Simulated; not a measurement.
# The (100) face of fcc Al (6-atom slab): surface electronic structure, part 3 of 3

Wanted: the bands by layer, the work function or ionisation potential, and valence spectra of the (100) face of fcc Al (6-atom slab).

What experiments report for this system:
- Work function, clean Al(100): 4.41 eV (quoted literature experimental value). Quoted in “Microstructure, Corrosion and Mechanical Properties of TiC Particles/Al-5Mg Composite Fillers for Tungsten Arc Welding of 5083 Aluminum Alloy”, 2019, pmc:6766326.
- Band energy, surface-state band bottom at Gamma-bar, energy below Fermi level: 2.76 eV (angle-resolved UPS (He I); sputtered and annealed clean single-crystal surface; Band bottom from a parabolic fit to the photoemission dispersion; Table II credits the experimental values to ref. 10). Quoted in “Theoretical analysis of the electronic structure of the stable and metastable c(2x2) phases of Na on Al(001): Comparison with angle-resolved ultra-violet photoemission spectra”, 1998, arxiv:cond-mat/9808012.

DFT, PBEsol, plane-wave PAW, default files, scalar-relativistic.

So far, work function, upper face (eV): step 3 (relaxation) 4.32.

## (4) Bands by layer (continued)

Shapes are the site's partial DOS without matrix elements, which overweights lines from ligand s bands. Intensity against emission energy less the core level's binding energy, zero at the Fermi level; read off at these points; values in % of the unpolarised maximum:

```csv
emission energy less the core level's binding energy (eV),Al K-beta,"Al K-beta, E along x","Al K-beta, E along y","Al K-beta, E along z","Al L2,3"
-12.50,2.65,2.71,2.71,2.54,2.92
-12.00,3.53,3.59,3.59,3.39,4.53
-11.50,5.08,5.16,5.16,4.91,8.34
-11.00,7.90,8.03,8.03,7.64,16.4
-10.50,12.4,12.6,12.6,11.9,26.9
-10.00,18.0,18.5,18.5,17.2,35.4
-9.50,24.1,24.7,24.7,22.7,40.9
-9.00,30.1,30.8,30.8,28.8,45.8
-8.50,35.8,36.7,36.7,34.0,49.9
-8.00,41.0,42.1,42.1,38.8,53.6
-7.50,46.4,47.3,47.3,44.5,59.1
-7.00,50.9,52.2,52.2,48.3,63.1
-6.50,54.7,56.8,56.8,50.4,65.9
-6.00,59.0,61.1,61.1,54.6,70.7
-5.50,63.8,65.6,65.6,60.0,77.4
-5.00,67.2,69.8,69.8,62.1,80.5
-4.50,70.2,74.3,74.3,62.2,82.4
-4.00,74.1,78.9,78.9,64.3,85.4
-3.50,79.6,84.5,84.5,69.9,94.1
-3.00,85.3,90.5,90.5,74.9,97.1
-2.50,90.7,94.7,94.7,82.5,96.3
-2.33,92.5,95.2,95.2,87.0,95.3
-2.00,95.5,94.5,94.5,97.5,91.7
-1.50,99.1,93.6,93.6,110,95.6
-1.23,100.0,93.4,93.4,113,99.6
-1.12,99.7,92.8,92.8,113,99.9
-1.00,98.9,91.6,91.6,113,99.0
-0.50,87.4,79.7,79.7,99.6,83.9
0.00,55.3,50.1,50.1,59.8,46.0
0.50,21.6,19.6,19.6,22.4,9.14
1.00,8.81,8.22,8.22,9.18,1.93
```

Shapes are the site's partial DOS without matrix elements, which overweights lines from ligand s bands. Emission peaks, by row:

```csv
line,energy (eV),height (%)
Al K-beta,-1.25,100
"Al K-beta, E along x",-2.3,95.22
"Al K-beta, E along y",-2.3,95.22
"Al K-beta, E along z",-1.1,113
"Al L2,3",-3.1,97.27
"Al L2,3",-1.15,100
```

The spectra weight each projected shell by its atomic cross section (Dirac–Hartree–Slater) and angular factor, for linear light with the analyser at 0° from the polarisation. Broadening, on top of any smearing of the DOS itself: a Gaussian of 0.45 eV and a Lorentzian of 0.2 eV plus 0.08 times the binding energy (full widths), Fermi edge at 300 K. Each atom is damped by exp[−depth/(λ cos θ)], θ = 75° from the normal, λ from the universal curve. Curves are cut 10 eV under the photon energy, above any shell that the free atom's threshold puts out of reach, or at the lower edge of the window: 11.2 eV at 21.2 eV, 12.8 eV at 100 eV, 12.8 eV at 400 eV, 12.8 eV at 1486.7 eV and 12.8 eV at 8047.8 eV. Dipole terms alone, which is rough above 3 keV; no background, satellites or final-state effects.

Share of each shell in the spectrum's area (%), by photon energy:

```csv
shell,21.2 eV,100 eV,400 eV,1486.7 eV,8047.8 eV
Al 3s,82.1,46.1,64.0,87.2,98.0
Al 3p,17.9,53.9,36.0,12.8,2.0
```

Regions along c: top from 14.1 to 21.1 Å, middle from 10.5 to 13.6 Å.

States with weight above 0.08 nearest the zero at (½,0) of the zone, within the window kept, -8.0 to 1.9 eV (levels that the program groups as degenerate share a row):

```csv
E (eV),"weight, total","weight, top","weight, middle"
-2.74,2.00,0.42,0.90
-2.13,2.00,0.82,0.17
-1.44,2.00,0.43,0.84
-1.07,2.00,0.67,0.63
-0.80,2.00,0.77,0.24
0.25,2.00,0.66,0.41
0.38,2.00,0.72,0.54
1.78,2.00,0.69,0.30
```

States with weight above 0.08 nearest the zero at Γ of the zone, within the window kept, -8.0 to 1.9 eV (levels that the program groups as degenerate share a row):

```csv
E (eV),"weight, total","weight, top","weight, middle"
-7.67,1.00,0.33,0.19
-5.84,1.00,0.36,0.22
-3.67,1.00,0.38,0.18
-2.13,1.00,0.38,0.14
0.69,1.00,0.37,0.25
```

States with weight above 0.08 nearest the zero at (0,½) of the zone, within the window kept, -8.0 to 1.9 eV (levels that the program groups as degenerate share a row):

```csv
E (eV),"weight, total","weight, top","weight, middle"
-6.46,2.00,0.42,0.88
-5.82,2.00,0.81,0.17
-4.71,2.00,0.68,0.62
-3.33,2.00,0.66,0.37
-1.53,2.00,0.71,0.46
0.61,2.00,0.77,0.35
```

States with weight above 0.08 nearest the zero at (½,½) of the zone, within the window kept, -8.0 to 1.9 eV (levels that the program groups as degenerate share a row):

```csv
E (eV),"weight, total","weight, top","weight, middle"
-6.46,2.00,0.42,0.88
-5.82,2.00,0.81,0.17
-4.71,2.00,0.68,0.62
-3.33,2.00,0.66,0.37
-1.53,2.00,0.71,0.46
0.61,2.00,0.77,0.35
```

The largest force component on a free atom is 0.022 eV/Å, so the atoms are at rest for these settings too. At the Fermi level the DOS is 2.43 states/eV a cell, and on the broadened curves Al 3p holds 68 % of the total there.

## (5) A slab without images along the normal

Cutting the Coulomb interaction along the normal removes the images by another route.

input.yaml reads:

```yaml
crystal:
  lattice:
    - [2.8635066922, 0.0, 0.0]
    - [-2.8635066922, 2.8635066922, 0.0]
    - [0.0, 0.0, 24.124025]
  atoms:
    - { symbol: Al, position: [1.0, 1.0, 0.7085210154] }
    - { symbol: Al, position: [1.0, 0.5, 0.624526187] }
    - { symbol: Al, position: [1.0, 1.0, 0.541966567] }
    - { symbol: Al, position: [1.0, 0.5, 0.458033433] }
    - { symbol: Al, position: [1.0, 1.0, 0.375473813] }
    - { symbol: Al, position: [1.0, 0.5, 0.2914789846] }
  periodic: [true, true, false]
kpoints:
  mp_grid: { grid: [18, 18, 1] }
scf:
  occupations: { method: fermi_dirac, width: 0.05 }
  n_extra_bands: 8
hamiltonian:
  xc: pbesol
  pseudopotentials: { kind: paw }
output:
  forces: true
  write_potential: true
  volumetric_format: []
  dos:
    projected: true
    de: 0.05
    e_range: [-30, 12]
    method: { smearing: { sigma: 0.15, scheme: gaussian } }
```

On the command line:

```bash
$ dft run input.yaml --threads 2 --pin off --max-ram 4096MiB --backend cpu --events-out ev --progress --plain --runs-dir out
```

Numbers of over 12 decimals in the logs are rounded to 6 here.

Log:

```text
Warning: crystal.periodic: the lattice vector that does not repeat stood 0.000° off the slab's normal, 24.124 Å along it as the deck builds it. The run solves the slab on a vector along the normal, 43.921 Å long, with every atom where it was (on the deck's vector they left 14.06 Å outside them, and the widest stretch free of ions among them is 2.03 Å). A fractional position that the run reports is one of the run's ce [...]
crystal.periodic: the lattice vector that does not repeat stood 0.000° off the slab's normal, 24.124 Å along it as the deck builds it. The run solves the slab on a vector along the normal, 43.921 Å long, with every atom where it was (on the deck's vector they left 14.06 Å outside them, and the widest stretch free of ions among them is 2.03 Å). A fractional position that the run reports is one of the run's cell, which [...]
[...]
Crystal: 6 atoms, lattice volume = 360.142 Å³
Basis set: ecut = 420 eV, 7063 PW (Γ), exchange–correlation on 40×60×600 points (8 copies of the dense FFT grid, shifted against one another)
Bands: 17, of which v1, the nominal top of the filled ones, is band 9 counted from 1 (8 counted from 0)
Symmetry: 16 space group operations
[...]
k-points: 55 of 324
[...]
SCF iter   1: F=—  HF=-3146.171252 eV  |F-HF|=—  |Δ(HF+E_count)|=         —  Δρ=8.24e-4  dr2=1.68e-2  ethr=1.77e-3  ⟨swp⟩=11.7  Hψ=9008  notcnv=0  defer=12
[...]
SCF iter   6: F=-3146.170544 eV  HF=-3146.170544 eV  |F-HF|=1.44e-8  |Δ(HF+E_count)|=   4.93e-8  Δρ=5.65e-7  dr2=2.29e-9  ethr=5.56e-10  ⟨swp⟩=23.1  Hψ=10145  notcnv=0
[...]
SCF 1 converged in 6 iterations: F = -3146.170544 eV  dr2 = 2.29e-9
[...]
SCF converged after 6 iterations
Free energy (F): -3146.170544 eV
[...]
Internal energy: -3146.151074 eV  (E = F + TS)
E sigma→0 (E₀):  -3146.160809 eV
Entropy (-TS):   -0.019470 eV (-3.245 meV/atom)
Fermi energy:    -4.325429 eV
[...]
--- Forces (eV/Å), atoms counted from 1 ---
  atom   1  Al    -0.00000000     0.00000000    -0.01725883
  atom   2  Al    -0.00000000     0.00000000     0.02204227
  atom   3  Al    -0.00000000     0.00000000    -0.10922636
  atom   4  Al    -0.00000000     0.00000000     0.10922636
  atom   5  Al    -0.00000000     0.00000000    -0.02204227
  atom   6  Al    -0.00000000     0.00000000     0.01725883
  max |Σ_I F_I| component: 1.36e-22 eV/Å
--- Band table (eV; the first three rows and the last of 55) ---
  k-point 0: bands = [... 5 lower, -7.9950, -6.4608, -3.6317, -1.6119, -0.4059, 0.1465, 0.6435, 1.0742, ... 4 higher]
  k-point 1: bands = [... 5 lower, -7.9412, -6.4094, -3.5809, -1.5618, -0.3554, -0.1926, 0.1898, 0.4201, ... 4 higher]
  k-point 2: bands = [... 5 lower, -7.7802, -6.2551, -3.4346, -1.7121, -1.4631, -1.0585, -0.1953, -0.0584, ... 4 higher]
  k-point 54: bands = [... 5 lower, -5.7625, -5.3967, -5.3967, -5.1285, -5.1285, -4.0753, -4.0753, -3.9423, ... 4 higher]
  the weakly bound empty levels are not read free of the cell's end (no_gap_told)
```

Elapsed: 14 s, on 2 threads of Arm Neoverse V1, shared host; peak memory 0.68 GiB.

This step gave:

```
Fermi energy : -4.325 eV
```

Maxima picked by a test of local sharpness, so broad peaks and shoulders can be missing; peaks within 0.45 eV of a curve's cut are left out. Valence peaks, by row:

```csv
photon energy (eV),binding energy (eV),height (% of the maximum within 13 eV),main shell,its share (%)
21.2,6.3,60.46,Al 3s,53.9
21.2,5.5,73.74,Al 3s,54.87
21.2,4.6,74.69,Al 3s,54.09
21.2,3.15,91.21,Al 3s,52.83
21.2,2.35,95.03,Al 3p,50.08
21.2,1.2,100,Al 3p,53.36
60,6.3,52.7,Al 3p,56.72
60,5.5,65.24,Al 3p,54.61
60,4.6,67.1,Al 3p,56.73
60,3.15,85.41,Al 3p,58.94
60,2.3,92.61,Al 3p,62.25
60,1.15,100,Al 3p,67.28
1254,8.7,49.16,Al 3s,82.39
1254,7.25,63.18,Al 3s,80.22
1254,6.3,66.13,Al 3s,79.44
1254,5.5,80.58,Al 3s,79.83
1254,4.65,81.19,Al 3s,79.6
1254,3.2,97.37,Al 3s,79.09
1254,2.4,97.64,Al 3s,77.11
1254,1.2,100,Al 3s,75.04
1487,8.7,49.77,Al 3s,84.52
1487,7.25,63.72,Al 3s,82.55
1487,6.3,66.61,Al 3s,81.84
1487,5.5,81.15,Al 3s,82.18
1487,4.65,81.74,Al 3s,81.98
1487,3.2,97.93,Al 3s,81.53
1487,2.4,97.87,Al 3s,79.72
1487,1.2,100,Al 3s,77.86
9252,8.75,52.75,Al 3s,96.81
9252,7.25,65.95,Al 3s,96.29
9252,6.3,68.49,Al 3s,96.12
9252,5.5,83.35,Al 3s,96.19
9252,4.65,83.91,Al 3s,96.15
9252,3.2,100,Al 3s,96.05
9252,2.4,97.93,Al 3s,95.58
9252,1.2,98.77,Al 3s,95.14
```

The planar mean, electrostatic potential oscillates, so the rows of the table below give means over windows of 2.05 Å about each position, cut where the curve ends. Its maxima inside the range that stand out by 2 % of the span (Å: eV): 8.1: -1.99, 10.1: -2.28, 12.0: -2.00, 14.1: -2.23, 16.1: -2.00. Its minima: 7.0: -5.91, 9.1: -6.07, 11.0: -6.04, 13.0: -6.05, 15.1: -6.07, 17.0: -5.91.

From the Fermi level. Table of planar mean, electrostatic potential by z; means over each step:

```csv
z (Å),"planar mean, electrostatic potential (eV)"
1.02,4.33
3.07,4.32
5.12,3.32
7.17,-4.29
9.22,-4.63
11.28,-4.56
13.32,-4.63
15.37,-4.60
17.42,-3.39
19.47,4.01
21.52,4.32
23.57,4.33
25.62,4.33
27.67,4.33
29.72,4.33
31.77,4.33
33.82,4.33
35.87,4.33
37.92,4.33
39.97,4.33
42.02,4.33
```

Spectra as before, but with a recipe of its own (widths, and in some runs the light), which changes peak heights and what is resolved: Gaussian 0.45 eV, Lorentzian 0.2 eV plus 0 times the binding energy, unpolarised light, analyser at 54.7°, emission 60° from the normal, Fermi edge at 20 K; some photon energies differ too.

Side by side:

```csv
quantity,this run,base run,difference
"work function, upper face (eV)",4.3254,4.3255,-1.0e-4
"work function, lower face (eV)",4.3254,4.3255,-1.0e-4
```

The work function move by 0.00 eV at most against the base run, and the converged energy is the same to the last digits.

## (6) Constant-energy maps

Analysers record intensity over the zone at fixed energy, so the same weights are taken on a square grid of wave vectors.

input.yaml, as its differences from that of step 5:

```diff
@@ -12,3 +12,2 @@
     - { symbol: Al, position: [1.0, 0.5, 0.2914789846] }
-  periodic: [true, true, false]
 kpoints:
@@ -25,6 +24,18 @@
   volumetric_format: []
-  dos:
-    projected: true
-    de: 0.05
-    e_range: [-30, 12]
-    method: { smearing: { sigma: 0.15, scheme: gaussian } }
+  eigenstates:
+    kpoints:
+      - [0.1231538, 0.0, 0.0]
+      - [0.1962244, -0.0730705, 0.0]
+      - [0.2692949, -0.146141, 0.0]
+      - [0.3423654, -0.2192115, 0.0]
+      - [0.4154359, -0.2922821, 0.0]
+      - [0.4885064, -0.3653526, 0.0]
+      # [... 83 more points ...]
+      - [0.0, -0.0730705, 0.0]
+      - [0.0, 0.0, 0.0]
+    e_range: [-3.0, 1.5]
+    unfold:
+      supercell_matrix: [[1, 0, 0], [0, 1, 0], [0, 0, 1]]
+      layers:
+        axis: 3
+        edges: [0.124357, 0.416067, 0.43705, 0.56295, 0.583933, 0.875643]
```

Log:

```text
[...]
Crystal: 6 atoms, lattice volume = 197.809 Å³
Basis set: ecut = 420 eV, 3877 PW (Γ), exchange–correlation on 40×60×324 points (8 copies of the dense FFT grid, shifted against one another)
Bands: 17, of which v1, the nominal top of the filled ones, is band 9 counted from 1 (8 counted from 0)
Symmetry: 16 space group operations
[...]
k-points: 55 of 324
[...]
SCF iter   1: F=—  HF=-3146.171223 eV  |F-HF|=—  |Δ(HF+E_count)|=         —  Δρ=1.10e-3  dr2=1.75e-2  ethr=1.77e-3  ⟨swp⟩=9.0  Hψ=7076  notcnv=0  defer=8
[...]
SCF iter   6: F=-3146.170549 eV  HF=-3146.170549 eV  |F-HF|=2.61e-10  |Δ(HF+E_count)|=   3.60e-8  Δρ=5.30e-7  dr2=1.42e-9  ethr=4.29e-10  ⟨swp⟩=15.6  Hψ=7609  notcnv=0
[...]
SCF 1 converged in 6 iterations: F = -3146.170549 eV  dr2 = 1.42e-9
[...]
SCF converged after 6 iterations
Free energy (F): -3146.170549 eV
[...]
Internal energy: -3146.151080 eV  (E = F + TS)
E sigma→0 (E₀):  -3146.160815 eV
Entropy (-TS):   -0.019470 eV (-3.245 meV/atom)
Fermi energy:    1.838987 eV
[...]
--- Forces (eV/Å), atoms counted from 1 ---
  atom   1  Al    -0.00000000     0.00000000    -0.01726810
  atom   2  Al     0.00000000    -0.00000000     0.02207478
  atom   3  Al     0.00000000     0.00000000    -0.10924374
  atom   4  Al    -0.00000000     0.00000000     0.10924374
  atom   5  Al     0.00000000    -0.00000000    -0.02207478
  atom   6  Al     0.00000000     0.00000000     0.01726810
  max |Σ_I F_I| component: 6.94e-29 eV/Å
--- Band table (eV; the first three rows and the last of 55) ---
  k-point 0: bands = [... 5 lower, -1.8306, -0.2964, 2.5329, 4.5457, 5.8705, 6.1687, 7.2386, 7.5393, ... 4 higher]
  k-point 1: bands = [... 5 lower, -1.7768, -0.2449, 2.5837, 4.5959, 5.9102, 5.9822, 6.2158, 6.5816, ... 4 higher]
  k-point 2: bands = [... 5 lower, -1.6158, -0.0907, 2.7299, 4.4523, 4.6965, 5.1033, 6.0453, 6.1420, ... 4 higher]
  k-point 54: bands = [... 5 lower, 0.4020, 0.7677, 0.7677, 1.0359, 1.0359, 2.0891, 2.0891, 2.2221, ... 4 higher]
```

Run time: 14 s. Hardware: 2 threads; peak memory 0.49 GiB; 27 s of CPU time.

This step gave:

```yaml
fermi_energy: 1.839 eV
```

A(k, E = +0.00 eV), top over kx and ky. Zero: Fermi level; centre [0, 0, 0]; axes [1, 0, 0], [0, 1, 0].

Values in eV⁻¹, 12 rows by 16 columns, each cell a mean:
```
0.10 0.29 0.46 0.26 0.50 0.56 0.21 0.11 0.11 0.21 0.56 0.50 0.26 0.46 0.29 0.10
0.43 0.40 0.59 0.47 0.50 0.48 0.47 0.55 0.55 0.47 0.48 0.50 0.47 0.59 0.40 0.43
0.28 0.35 0.72 1.02 0.77 0.43 0.27 0.31 0.31 0.27 0.43 0.77 1.02 0.72 0.35 0.28
0.49 0.46 0.61 0.74 0.72 0.54 0.47 0.45 0.45 0.47 0.54 0.72 0.74 0.61 0.46 0.49
0.39 0.50 0.44 0.33 0.47 0.64 0.45 0.23 0.23 0.45 0.64 0.47 0.33 0.44 0.50 0.39
0.07 0.32 0.58 0.25 0.47 0.33 0.15 0.04 0.04 0.15 0.33 0.47 0.25 0.58 0.32 0.07
0.07 0.32 0.58 0.25 0.47 0.33 0.15 0.04 0.04 0.15 0.33 0.47 0.25 0.58 0.32 0.07
0.39 0.50 0.44 0.33 0.47 0.64 0.45 0.23 0.23 0.45 0.64 0.47 0.33 0.44 0.50 0.39
0.49 0.46 0.61 0.74 0.72 0.54 0.47 0.45 0.45 0.47 0.54 0.72 0.74 0.61 0.46 0.49
0.28 0.35 0.72 1.02 0.77 0.43 0.27 0.31 0.31 0.27 0.43 0.77 1.02 0.72 0.35 0.28
0.43 0.40 0.59 0.47 0.50 0.48 0.47 0.55 0.55 0.47 0.48 0.50 0.47 0.59 0.40 0.43
0.10 0.29 0.46 0.26 0.50 0.56 0.21 0.11 0.11 0.21 0.56 0.50 0.26 0.46 0.29 0.10
```
Columns: kx (Å⁻¹) from -1.92 to 1.92; rows upwards: ky (Å⁻¹) from -1.92 to 1.92.

A(k, E = -0.50 eV), top over kx and ky. Zero: Fermi level; centre [0, 0, 0]; axes [1, 0, 0], [0, 1, 0].

Ten even steps from '0' (0.02 eV⁻¹) to '9' (1.26 eV⁻¹):
```
0051503561000001653051500
0171120322000002230211710
5748450244722274420548475
1185206753124213576025811
5142797631432341367972415
0250969125000005219690520
3006795520254520255976003
5327615625432345265167235
6245322242466642422235426
1243150525112115250513421
0071402441000001442041700
0022305361000001635032200
0024204262000002624024200
0022305361000001635032200
0071402441000001442041700
1243150525112115250513421
6245322242466642422235426
5327615625432345265167235
3006795520254520255976003
0250969125000005219690520
5142797631432341367972415
1185206753124213576025811
5748450244722274420548475
0171120322000002230211710
0051503561000001653051500
```
Columns: kx (Å⁻¹) from -1.92 to 1.92; rows upwards: ky (Å⁻¹) from -1.92 to 1.92.

Levels are drawn here with a half width of 0.2 eV, so heights of A(k,E) don't compare between steps with other widths.

In the map at +0.00 eV the intensity peaks 1.48 Å⁻¹ from the map's centre (the map runs past the first zone), and 44 % of the points pass 30 % of that peak; the grid step of 0.16 Å⁻¹ is coarse against sharp contours.

## (7) Outcome

| Property | Result |
| --- | --- |
| work function | 4.33 eV |

The Fermi level of the (100) face of fcc Al (6-atom slab) lies 4.33 eV below the vacuum. No level with weight over 0.3 between −3.0 and 1.9 eV at the labelled points has over 36 % of its weight in the top region and under 6 % in the middle, the test used here for a surface state; levels near these limits can still be surface states of a thicker slab. At 21.2 eV the valence spectrum has its highest listed peaks within 10.8 eV at 1.2 eV (Al 3s), 2.4 eV (Al 3s) and 3.1 eV (Al 3s). At 1486.7 eV the valence spectrum has its highest listed peaks within 12.4 eV at 1.1 eV (Al 3s), 2.4 eV (Al 3s) and 3.1 eV (Al 3s). The shell named is the one with most of the intensity, cross sections included, not always the one with most states there. In the main run, from 1486.7 eV towards hard X-rays the Al 3s share grows by 11 points, as its cross section falls more slowly with photon energy than those of the shells it gains on. With Coulomb interaction cut along the normal, the work function stays within 0.02 eV. Against experiment, the work function is 4.33 eV here and 4.41 eV measured (quoted in “Microstructure, Corrosion and Mechanical Properties of TiC Particles/Al-5Mg Composite Fillers for Tungsten Arc Welding of 5083 Aluminum Alloy”, 2019, pmc:6766326), 0.08 eV lower in the calculation. Small or evenly spaced maxima in the DOS and spectra can be ripples of the k-mesh or the slab's few quantum-well levels. The slab's own atoms span 10.1 Å, so bulk bands appear as a few quantum-well levels, and states of the two faces can mix.

[Logs are printed without paths, hosts, clocks, repeated set-up lines and the standing remarks that a program may print on its own settings, such as how far it seeks lower states.]

[Hosts, paths, dates, database ids (printed as entryN), source tags and the programs' standing remarks are cut or masked in the printed files.]

[Maps of the electrostatic potential energy from the program leave out the sawtooth potential of an applied field or a dipole correction, so their vacuum need not be flat; work functions include it.]
